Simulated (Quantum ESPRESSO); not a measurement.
# MgTe: band edges, effective masses and transport, part 3 of 5

How do electrons and holes move in MgTe? Find the band edges, their curvature and the transport coefficients against doping.

Quantum ESPRESSO 7.5; DFT PBEsol, scalar-relativistic, plane waves, PseudoDojo norm-conserving pseudopotentials.

So far. Step 2 (A first look on a coarse mesh): The cell starts compressed (1.1 GPa), and the mesh shows a gap of 2.42 eV. Step 3 (Ground state): At this level the gap is 2.42 eV on the k-mesh of the self-consistent run, which can miss the band edges.

## Step 4: Band mesh and path

Transport needs the bands over the whole zone. They are solved at fixed density on 18×18×8 points, with empty bands.

nscf.in reads:

```
&CONTROL
  verbosity = 'high'
  calculation = 'nscf'
  prefix      = 'x'
  outdir      = './tmp'
  pseudo_dir  = './pseudo'
/
&SYSTEM
  nbnd = 36
  ibrav       = 0
  nat         = 4
  ntyp        = 2
  ecutwfc     = 84.0
  occupations = 'fixed'
/
&ELECTRONS
  diago_full_acc = .true.
  diago_thr_init = 1.0d-9
  conv_thr         = 1.0d-12
  mixing_beta      = 0.7
  electron_maxstep = 100
/
ATOMIC_SPECIES
 Mg     24.3050  Mg.upf
 Te    127.6000  Te.upf
CELL_PARAMETERS angstrom
     4.520000000    0.000000000    0.000000000
    -2.260000000    3.914435000    0.000000000
     0.000000000    0.000000000    7.330000000
ATOMIC_POSITIONS crystal
 Mg     0.333333000   0.666667000   0.000000000
 Mg     0.666667000   0.333333000   0.500000000
 Te     0.333333000   0.666667000   0.385000000
 Te     0.666667000   0.333333000   0.885000000
K_POINTS automatic
 18 18 8 0 0 0
```

Run with:

```sh
$ OMP_NUM_THREADS=1 mpirun -n 4 pw.x -nk 4 -in nscf.in > nscf.out
```

What it wrote:

```text
[banner, memory and clock lines left out]
Program PWSCF v.7.5

     Atomic positions and unit cell read from directory:
     ./tmp/x.save/

     Message from routine setup:
     using ibrav=0 with symmetry is DISCOURAGED, use correct ibrav instead

     G-vector sticks info

     bravais-lattice index     =            0
     lattice parameter (alat)  =       8.5416  a.u.
     unit-cell volume          =     875.2016 (a.u.)^3
     number of atoms/cell      =            4
     number of atomic types    =            2
     number of electrons       =        52.00
     number of Kohn-Sham states=           36
     kinetic-energy cutoff     =      84.0000  Ry
     charge density cutoff     =     336.0000  Ry
     Exchange-correlation= PBESOL
                           (   1   4  10   8   0   0   0)

     celldm(1)=   8.541562  celldm(2)=   0.000000  celldm(3)=   0.000000
     celldm(4)=   0.000000  celldm(5)=   0.000000  celldm(6)=   0.000000

     crystal axes: (cart. coord. in units of alat)
               a(1) = (   1.000000   0.000000   0.000000 )
               a(2) = (  -0.500000   0.866025   0.000000 )
               a(3) = (   0.000000   0.000000   1.621681 )

     reciprocal axes: (cart. coord. in units 2 pi/alat)
               b(1) = (  1.000000  0.577350 -0.000000 )
               b(2) = (  0.000000  1.154700  0.000000 )
               b(3) = (  0.000000 -0.000000  0.616644 )

     PseudoPot. # 1 for Mg read from file:
     ./pseudo/Mg.upf
     Pseudo is Norm-conserving, Zval = 10.0
     Using radial grid of 1510 points,  4 beta functions with:
                l(1) =   0
                l(2) =   0
                l(3) =   1
                l(4) =   1

     PseudoPot. # 2 for Te read from file:
     ./pseudo/Te.upf
     Pseudo is Norm-conserving + core correction, Zval = 16.0
     Using radial grid of 1294 points,  6 beta functions with:
                l(1) =   0
                l(2) =   0
                l(3) =   1
                l(4) =   1
                l(5) =   2
                l(6) =   2

     atomic species   valence    mass     pseudopotential
     Mg               10.00    24.30500     Mg( 1.00)
     Te               16.00   127.60000     Te( 1.00)

     12 Sym. Ops. (no inversion) found ( 6 have fractional translation)

   Cartesian axes

     site n.     atom                  positions (alat units)
         1        Mg     tau(   1) = (  -0.0000005   0.5773506   0.0000000  )
         2        Mg     tau(   2) = (   0.5000005   0.2886749   0.8108407  )
         3        Te     tau(   3) = (  -0.0000005   0.5773506   0.6243473  )
         4        Te     tau(   4) = (   0.5000005   0.2886749   1.4351881  )

   Crystallographic axes

     site n.     atom                  positions (cryst. coord.)
         1        Mg     tau(   1) = (  0.3333330  0.6666670  0.0000000  )
         2        Mg     tau(   2) = (  0.6666670  0.3333330  0.5000000  )
         3        Te     tau(   3) = (  0.3333330  0.6666670  0.3850000  )
         4        Te     tau(   4) = (  0.6666670  0.3333330  0.8850000  )

     number of k points=   185
                       cart. coord. in units 2pi/alat
        k(    1) = (   0.0000000   0.0000000   0.0000000), wk =   0.0007716
        k(    2) = (   0.0000000   0.0000000   0.0770805), wk =   0.0015432
        k(    3) = (   0.0000000   0.0000000   0.1541610), wk =   0.0015432
        k(    4) = (   0.0000000   0.0000000   0.2312415), wk =   0.0015432
        k(    5) = (   0.0000000   0.0000000  -0.3083220), wk =   0.0007716
        k(    6) = (   0.0000000   0.0641500   0.0000000), wk =   0.0046296
        [...]

                       cryst. coord.
        k(    1) = (   0.0000000   0.0000000   0.0000000), wk =   0.0007716
        k(    2) = (   0.0000000   0.0000000   0.1250000), wk =   0.0015432
        k(    3) = (   0.0000000   0.0000000   0.2500000), wk =   0.0015432
        k(    4) = (   0.0000000   0.0000000   0.3750000), wk =   0.0015432
        k(    5) = (   0.0000000   0.0000000  -0.5000000), wk =   0.0007716
        k(    6) = (   0.0000000   0.0555556   0.0000000), wk =   0.0046296
        [...]

     Dense  grid:    90963 G-vectors     FFT dimensions: (  50,  50,  90)

     Dynamical RAM for                 wfc:       6.25 MB

     Dynamical RAM for     wfc (w. buffer):       6.25 MB

     Dynamical RAM for           str. fact:       2.78 MB

     Dynamical RAM for           local pot:       0.00 MB

     Dynamical RAM for          nlocal pot:       9.03 MB

     Dynamical RAM for                qrad:       2.94 MB

     Dynamical RAM for          rho,v,vnew:       9.31 MB

     Dynamical RAM for           G-vectors:       5.90 MB

     Dynamical RAM for          h,s,v(r/c):       0.24 MB

     Dynamical RAM for          <psi|beta>:       0.03 MB

     Dynamical RAM for                 psi:      12.50 MB

     Dynamical RAM for                hpsi:      12.50 MB

     Dynamical RAM for      wfcinit/wfcrot:      12.53 MB

     The potential is recalculated from file :
     ./tmp/x.save/charge-density

     Starting wfcs are   28 randomized atomic wfcs +    8 random wfcs

     Band Structure Calculation
     Davidson diagonalization with overlap

     Computing kpt #:     1  of    47 on this pool

     Computing kpt #:     2  of    47 on this pool

     Computing kpt #:     3  of    47 on this pool

     Computing kpt #:     4  of    47 on this pool

     Computing kpt #:     5  of    47 on this pool

     Computing kpt #:     6  of    47 on this pool

     Computing kpt #:     7  of    47 on this pool

     Computing kpt #:     8  of    47 on this pool

     Computing kpt #:     9  of    47 on this pool

     Computing kpt #:    10  of    47 on this pool

     Computing kpt #:    11  of    47 on this pool

     Computing kpt #:    12  of    47 on this pool

     Computing kpt #:    13  of    47 on this pool

     Computing kpt #:    14  of    47 on this pool

     Computing kpt #:    15  of    47 on this pool

     Computing kpt #:    16  of    47 on this pool

[...]
Computing kpt #:    40  of    47 on this pool

     Computing kpt #:    41  of    47 on this pool

     Computing kpt #:    42  of    47 on this pool

     Computing kpt #:    43  of    47 on this pool

     Computing kpt #:    44  of    47 on this pool

     Computing kpt #:    45  of    47 on this pool

     Computing kpt #:    46  of    47 on this pool

     Computing kpt #:    47  of    47 on this pool

     ethr =  1.00E-09,  avg # of iterations = 29.7

     End of band structure calculation

          k = 0.0000 0.0000 0.0000 ( 11429 PWs)   bands (ev):

   -70.0014 -70.0013 -36.9639 -36.9637 -36.9574 -36.9574 -36.9573 -36.9573
   -30.4038 -30.4038 -30.4038 -30.4038 -30.3947 -30.3945 -30.3896 -30.3896
   -30.3890 -30.3890  -5.6550  -5.0000   1.4083   4.1915   4.1916   4.6965
     4.6966   4.8481   7.2715   7.6867  10.0226  10.0226  10.4464  11.0038
    11.0039  12.0594  12.0595  12.8543

          k = 0.0000 0.0000 0.0771 ( 11405 PWs)   bands (ev):

   -70.0014 -70.0013 -36.9639 -36.9637 -36.9574 -36.9574 -36.9573 -36.9573
   -30.4038 -30.4038 -30.4038 -30.4038 -30.3947 -30.3945 -30.3896 -30.3896
   -30.3890 -30.3890  -5.6339  -5.0300   1.5002   4.2088   4.2089   4.5807
     4.6751   4.6752   7.5201   7.7287  10.0246  10.0247  10.3479  10.9156
    10.9157  12.1926  12.1927  12.7412

          k = 0.0000 0.0000 0.1542 ( 11410 PWs)   bands (ev):

   -70.0014 -70.0013 -36.9639 -36.9637 -36.9574 -36.9574 -36.9573 -36.9573
   -30.4038 -30.4038 -30.4038 -30.4038 -30.3947 -30.3945 -30.3895 -30.3895
   -30.3891 -30.3891  -5.5725  -5.1126   1.7671   3.9993   4.2589   4.2590
     4.6153   4.6153   7.8499   7.9901  10.0486  10.0486  10.1998  10.7069
    10.7070  12.1623  12.5684  12.5685

          k = 0.0000 0.0000 0.2312 ( 11392 PWs)   bands (ev):

   -70.0014 -70.0013 -36.9638 -36.9637 -36.9574 -36.9574 -36.9573 -36.9573
   -30.4038 -30.4038 -30.4038 -30.4038 -30.3946 -30.3945 -30.3894 -30.3894
   -30.3892 -30.3892  -5.4769  -5.2291   2.1857   3.3464   4.3359   4.3360
     4.5285   4.5286   8.0311   8.2688  10.1246  10.1247  10.3160  10.4709
    10.4710  11.4840  13.1385  13.1386

     [... levels at further points cut ...]
          k = 0.3333 0.5774-0.3083 ( 11382 PWs)   bands (ev):

   -70.0014 -70.0013 -36.9638 -36.9637 -36.9575 -36.9574 -36.9574 -36.9573
   -30.4040 -30.4039 -30.4037 -30.4036 -30.3941 -30.3941 -30.3894 -30.3893
   -30.3893 -30.3893  -4.8378  -4.8378   1.6567   1.6568   2.6529   2.6529
     4.1507   4.1507   8.6430   8.6431   9.8663   9.8663  11.4373  11.4373
    12.1082  12.1082  12.7134  12.7135

     highest occupied, lowest unoccupied level (ev):     4.8481    7.2715

     XML data file, pseudopotentials, collected wavefunctions
```

Run time: 2.6 min. Hardware: 4 MPI ranks of Arm Neoverse V2, shared host; peak memory 0.11 GiB.

Numbers from this step:

| Property | Result |
| --- | --- |
| gap on the band mesh | 2.424 eV |

## Step 5: Search between mesh points

An extremum need not lie on a mesh point. Small steps around each candidate give slope and curvature, and a Newton step moves towards the true extremum.

bands.in reads:

```
&CONTROL
  verbosity = 'high'
  calculation = 'bands'
  prefix      = 'x'
  outdir      = './tmp'
  pseudo_dir  = './pseudo'
/
&SYSTEM
  nbnd = 36
  ibrav       = 0
  nat         = 4
  ntyp        = 2
  ecutwfc     = 84.0
  occupations = 'fixed'
/
&ELECTRONS
  diago_full_acc = .true.
  diago_thr_init = 1.0d-9
  conv_thr         = 1.0d-12
  mixing_beta      = 0.7
  electron_maxstep = 100
/
ATOMIC_SPECIES
 Mg     24.3050  Mg.upf
 Te    127.6000  Te.upf
CELL_PARAMETERS angstrom
     4.520000000    0.000000000    0.000000000
    -2.260000000    3.914435000    0.000000000
     0.000000000    0.000000000    7.330000000
ATOMIC_POSITIONS crystal
 Mg     0.333333000   0.666667000   0.000000000
 Mg     0.666667000   0.333333000   0.500000000
 Te     0.333333000   0.666667000   0.385000000
 Te     0.666667000   0.333333000   0.885000000
K_POINTS crystal
 19
   0.000000000 -0.500000000  0.375000000 1
   0.032075014 -0.516037507  0.375000000 1
   0.000000000 -0.472222222  0.375000000 1
   0.000000000 -0.500000000  0.427015453 1
   0.022680460 -0.491698375  0.375000000 1
   0.022680460 -0.530982085  0.375000000 1
   0.022680460 -0.511340230  0.411780480 1
   0.022680460 -0.511340230  0.338219520 1
   0.000000000 -0.480358145  0.411780480 1
   0.000000000 -0.480358145  0.338219520 1
  -0.032075014 -0.483962493  0.375000000 1
   0.000000000 -0.527777778  0.375000000 1
   0.000000000 -0.500000000  0.322984547 1
  -0.022680460 -0.508301625  0.375000000 1
  -0.022680460 -0.469017915  0.375000000 1
  -0.022680460 -0.488659770  0.338219520 1
  -0.022680460 -0.488659770  0.411780480 1
   0.000000000 -0.519641855  0.338219520 1
   0.000000000 -0.519641855  0.411780480 1
```

Run with:

```sh
$ OMP_NUM_THREADS=1 mpirun -n 4 pw.x -nk 4 -in bands.in > bands.out
```

What it wrote:

```text
[banner, memory and clock lines left out]
Program PWSCF v.7.5

     Atomic positions and unit cell read from directory:
     ./tmp/x.save/

     Message from routine setup:
     using ibrav=0 with symmetry is DISCOURAGED, use correct ibrav instead

     G-vector sticks info

     bravais-lattice index     =            0
     lattice parameter (alat)  =       8.5416  a.u.
     unit-cell volume          =     875.2016 (a.u.)^3
     number of atoms/cell      =            4
     number of atomic types    =            2
     number of electrons       =        52.00
     number of Kohn-Sham states=           36
     kinetic-energy cutoff     =      84.0000  Ry
     charge density cutoff     =     336.0000  Ry
     Exchange-correlation= PBESOL
                           (   1   4  10   8   0   0   0)

     celldm(1)=   8.541562  celldm(2)=   0.000000  celldm(3)=   0.000000
     celldm(4)=   0.000000  celldm(5)=   0.000000  celldm(6)=   0.000000

     crystal axes: (cart. coord. in units of alat)
               a(1) = (   1.000000   0.000000   0.000000 )
               a(2) = (  -0.500000   0.866025   0.000000 )
               a(3) = (   0.000000   0.000000   1.621681 )

     reciprocal axes: (cart. coord. in units 2 pi/alat)
               b(1) = (  1.000000  0.577350 -0.000000 )
               b(2) = (  0.000000  1.154700  0.000000 )
               b(3) = (  0.000000 -0.000000  0.616644 )

     PseudoPot. # 1 for Mg read from file:
     ./pseudo/Mg.upf
     Pseudo is Norm-conserving, Zval = 10.0
     Using radial grid of 1510 points,  4 beta functions with:
                l(1) =   0
                l(2) =   0
                l(3) =   1
                l(4) =   1

     PseudoPot. # 2 for Te read from file:
     ./pseudo/Te.upf
     Pseudo is Norm-conserving + core correction, Zval = 16.0
     Using radial grid of 1294 points,  6 beta functions with:
                l(1) =   0
                l(2) =   0
                l(3) =   1
                l(4) =   1
                l(5) =   2
                l(6) =   2

     atomic species   valence    mass     pseudopotential
     Mg               10.00    24.30500     Mg( 1.00)
     Te               16.00   127.60000     Te( 1.00)

     12 Sym. Ops. (no inversion) found ( 6 have fractional translation)

   Cartesian axes

     site n.     atom                  positions (alat units)
         1        Mg     tau(   1) = (  -0.0000005   0.5773506   0.0000000  )
         2        Mg     tau(   2) = (   0.5000005   0.2886749   0.8108407  )
         3        Te     tau(   3) = (  -0.0000005   0.5773506   0.6243473  )
         4        Te     tau(   4) = (   0.5000005   0.2886749   1.4351881  )

   Crystallographic axes

     site n.     atom                  positions (cryst. coord.)
         1        Mg     tau(   1) = (  0.3333330  0.6666670  0.0000000  )
         2        Mg     tau(   2) = (  0.6666670  0.3333330  0.5000000  )
         3        Te     tau(   3) = (  0.3333330  0.6666670  0.3850000  )
         4        Te     tau(   4) = (  0.6666670  0.3333330  0.8850000  )

     number of k points=    19
                       cart. coord. in units 2pi/alat
        k(    1) = (   0.0000000  -0.5773502   0.2312415), wk =   0.1052632
        k(    2) = (   0.0320750  -0.5773502   0.2312415), wk =   0.1052632
        k(    3) = (   0.0000000  -0.5452752   0.2312415), wk =   0.1052632
        k(    4) = (   0.0000000  -0.5773502   0.2633165), wk =   0.1052632
        k(    5) = (   0.0226805  -0.5546698   0.2312415), wk =   0.1052632
        k(    6) = (   0.0226805  -0.6000307   0.2312415), wk =   0.1052632
        [...]

                       cryst. coord.
        k(    1) = (   0.0000000  -0.5000000   0.3750000), wk =   0.1052632
        k(    2) = (   0.0320750  -0.5160375   0.3750000), wk =   0.1052632
        k(    3) = (   0.0000000  -0.4722222   0.3750000), wk =   0.1052632
        k(    4) = (   0.0000000  -0.5000000   0.4270155), wk =   0.1052632
        k(    5) = (   0.0226805  -0.4916984   0.3750000), wk =   0.1052632
        k(    6) = (   0.0226805  -0.5309821   0.3750000), wk =   0.1052632
        [...]

     Dense  grid:    90963 G-vectors     FFT dimensions: (  50,  50,  90)

     Dynamical RAM for                 wfc:       6.25 MB

     Dynamical RAM for     wfc (w. buffer):       6.25 MB

     Dynamical RAM for           str. fact:       2.78 MB

     Dynamical RAM for           local pot:       0.00 MB

     Dynamical RAM for          nlocal pot:       9.03 MB

     Dynamical RAM for                qrad:       2.94 MB

     Dynamical RAM for          rho,v,vnew:       9.31 MB

     Dynamical RAM for           G-vectors:       5.90 MB

     Dynamical RAM for          h,s,v(r/c):       0.24 MB

     Dynamical RAM for          <psi|beta>:       0.03 MB

     Dynamical RAM for                 psi:      12.50 MB

     Dynamical RAM for                hpsi:      12.50 MB

     Dynamical RAM for      wfcinit/wfcrot:      12.53 MB

     The potential is recalculated from file :
     ./tmp/x.save/charge-density

     Starting wfcs are   28 randomized atomic wfcs +    8 random wfcs

     Band Structure Calculation
     Davidson diagonalization with overlap

     Computing kpt #:     1  of     5 on this pool

     Computing kpt #:     2  of     5 on this pool

     Computing kpt #:     3  of     5 on this pool

     Computing kpt #:     4  of     5 on this pool

     Computing kpt #:     5  of     5 on this pool

     ethr =  1.00E-09,  avg # of iterations = 32.5

     End of band structure calculation

          k = 0.0000-0.5774 0.2312 ( 11378 PWs)   bands (ev):

   -70.0014 -70.0013 -36.9638 -36.9637 -36.9575 -36.9574 -36.9574 -36.9573
   -30.4044 -30.4043 -30.4033 -30.4033 -30.3942 -30.3941 -30.3895 -30.3894
   -30.3894 -30.3891  -4.9444  -4.8563   1.3708   1.5493   3.5335   3.6316
     3.9396   4.0400   7.7451   8.0741   9.0858   9.2333  11.2774  11.9471
    12.7173  13.3673  14.5383  14.8433

          k = 0.0321-0.5774 0.2312 ( 11384 PWs)   bands (ev):

   -70.0014 -70.0013 -36.9638 -36.9637 -36.9575 -36.9574 -36.9574 -36.9573
   -30.4044 -30.4043 -30.4033 -30.4033 -30.3942 -30.3941 -30.3895 -30.3894
   -30.3894 -30.3891  -4.9428  -4.8555   1.3758   1.5530   3.4895   3.6553
     3.8858   4.0690   7.7706   8.1151   9.0889   9.2573  11.1541  12.0743
    12.6127  13.4337  14.4636  14.7627

          k = 0.0000-0.5453 0.2312 ( 11378 PWs)   bands (ev):

   -70.0014 -70.0013 -36.9638 -36.9637 -36.9575 -36.9574 -36.9574 -36.9573
   -30.4044 -30.4043 -30.4033 -30.4033 -30.3942 -30.3941 -30.3895 -30.3894
   -30.3894 -30.3891  -4.9501  -4.8586   1.3825   1.5630   3.5238   3.6359
     3.9435   4.0435   7.7520   8.0863   9.0705   9.2713  11.2797  11.9500
    12.7117  13.3421  14.4180  14.7753

          k = 0.0000-0.5774 0.2633 ( 11380 PWs)   bands (ev):

   -70.0014 -70.0013 -36.9638 -36.9637 -36.9575 -36.9574 -36.9574 -36.9573
   -30.4044 -30.4043 -30.4033 -30.4033 -30.3942 -30.3941 -30.3895 -30.3894
   -30.3893 -30.3891  -4.9264  -4.8740   1.3825   1.4881   3.6833   3.6900
     3.8725   3.9936   7.7969   8.0573   8.9454   9.0946  11.5395  12.2612
    12.3865  13.1404  14.6042  14.7429

     [... levels at further points cut ...]
          k = 0.0000-0.6000 0.2539 ( 11381 PWs)   bands (ev):

   -70.0014 -70.0013 -36.9638 -36.9637 -36.9575 -36.9574 -36.9574 -36.9573
   -30.4044 -30.4043 -30.4033 -30.4033 -30.3942 -30.3941 -30.3895 -30.3894
   -30.3893 -30.3891  -4.9344  -4.8701   1.3837   1.5116   3.6364   3.6745
     3.8942   4.0118   7.7803   8.0746   8.9719   9.1483  11.4611  12.1680
    12.4804  13.2080  14.5199  14.7257

     XML data file, pseudopotentials, collected wavefunctions
```

Elapsed: 16 s, on 4 MPI ranks; peak memory 0.1 GiB; 66 s of CPU time.

(Continued in part 4 of 5.)

[Launcher and loader lines and one remark on files are left out of these logs.]

[Logs are printed without paths, hosts, clocks, repeated set-up lines and the standing remarks that a program may print on its own settings, such as how far it seeks lower states.]

[Hosts, paths, dates, database ids (printed as entryN), source tags and the programs' standing remarks are cut or masked in the printed files.]
